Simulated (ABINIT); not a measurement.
WSe2 (P6_3/mmc), treated twice.

The database entry behind the starting cell differs from later determinations by our own check (a about 0.2 % long), so it need not match the best structure at ambient conditions.

The structure is hexagonal, space group P6_3/mmc (No. 194). Conventional cell: a = 3.290 Å, b = 3.290 Å, c = 12.970 Å, α = 90.00°, β = 90.00°, γ = 120.00°. W has 6 Se at 2.53 Å nearest. Nearest to Se lie 3 W at 2.53 Å. Farther neighbours and most contacts between anions are not listed.

```xyz
6
Lattice="3.2900 0.0000 0.0000 -1.6450 2.8492 0.0000 0.0000 0.0000 12.9700" Properties=species:S:1:pos:R:3 pbc="T T T"
W     0.0000    1.8995    3.2425
W     1.6450    0.9497    9.7275
Se    0.0000    1.8995    8.0544
Se    1.6450    0.9497    1.5694
Se    0.0000    1.8995   11.4006
Se    1.6450    0.9497    4.9156
```

The cell and positions come from the Crystallography Open Database and are kept as given unless a step says otherwise. Spin-orbit coupling is left out unless a run names it.

The first (ABINIT, G0W0 on PBE, norm-conserving files, 3×3×1 mesh, 174 bands, screening to 106.1 eV, Godby-Needs plasmon pole) moved the gap on the mesh from 1.33 eV to 1.90 eV.

**Question.** What gap does the second give (ABINIT, evGW on PBE, norm-conserving files, 3×3×1 mesh, 174 bands, screening to 106.1 eV, Godby-Needs plasmon pole, carried to self-consistency)?

2.03 eV, that is +0.13 eV from the first. Updating W too weakens the screening and widens the gap further.

A denser mesh or path gives a starting gap of 0.98 eV: the GW mesh misses a band edge, so its gaps are not the fundamental one.

The 3×3×1 mesh is coarse for this cell, which bears on the long-range parts of exchange and screening.

Wall times in the study that this comes from, which may hold more runs than are used here (ABINIT, PBE, WSe2, 6 atoms, cutoff 58 Ha), on shared hosts:

| run | k-mesh | bands | screening cutoff | frequencies | hardware | runs | wall time |
| --- | --- | --- | --- | --- | --- | --- | --- |
| SCF | 6×6×2 | – | – | – | 4 MPI ranks of Arm Neoverse V2 | 1 | 4.2 min |
| states at fixed density | 3×3×1 | 190 | – | – | 3 MPI ranks of Arm Neoverse V2 | 1 | 2.5 min |
| screening | 3×3×1 | 174 | 3.9 Ha | plasmon pole | 4 MPI ranks of Arm Neoverse V2 | 1 | 1.8 min |
| G0W0 self-energy | 3×3×1 | 174 | 3.9 Ha | plasmon pole | 4 MPI ranks of Arm Neoverse V2 | 1 | 13 s |
| screening, one cycle | 3×3×1 | 174 | 3.9 Ha | plasmon pole | 4 MPI ranks of Arm Neoverse V2 | 4 | 23 to 90 s each |
| evGW self-energy, one cycle | 3×3×1 | 174 | 3.9 Ha | plasmon pole | 4 MPI ranks of Arm Neoverse V2 | 2 | 66 s each |

Each time is that of one step. Some steps read the files of earlier runs, which need not all be listed here.

[Paths, hosts, dates, memory and timing lines, banners, echoed tables and standing remarks are left out of the program output.]

[Logs are printed without paths, hosts, clocks, repeated set-up lines and the standing remarks that a program may print on its own settings, such as how far it seeks lower states.]

[Runs of the session that timed out or met a known fault of the program may be left out.]

[Hosts, paths, dates, database ids (printed as entryN), source tags and the programs' standing remarks are cut or masked in the printed files.]

[G0W0 gaps are taken among the corrected bands and points alone; a level outside them can change the order at an edge.]

[Where the unnamed code stands beside ABINIT at settings called matched, ABINIT's density can come from a denser mesh and the files from another edition; pairs whose starting gaps differed by over 0.03 eV were left out, so agreement reads better than it is.]
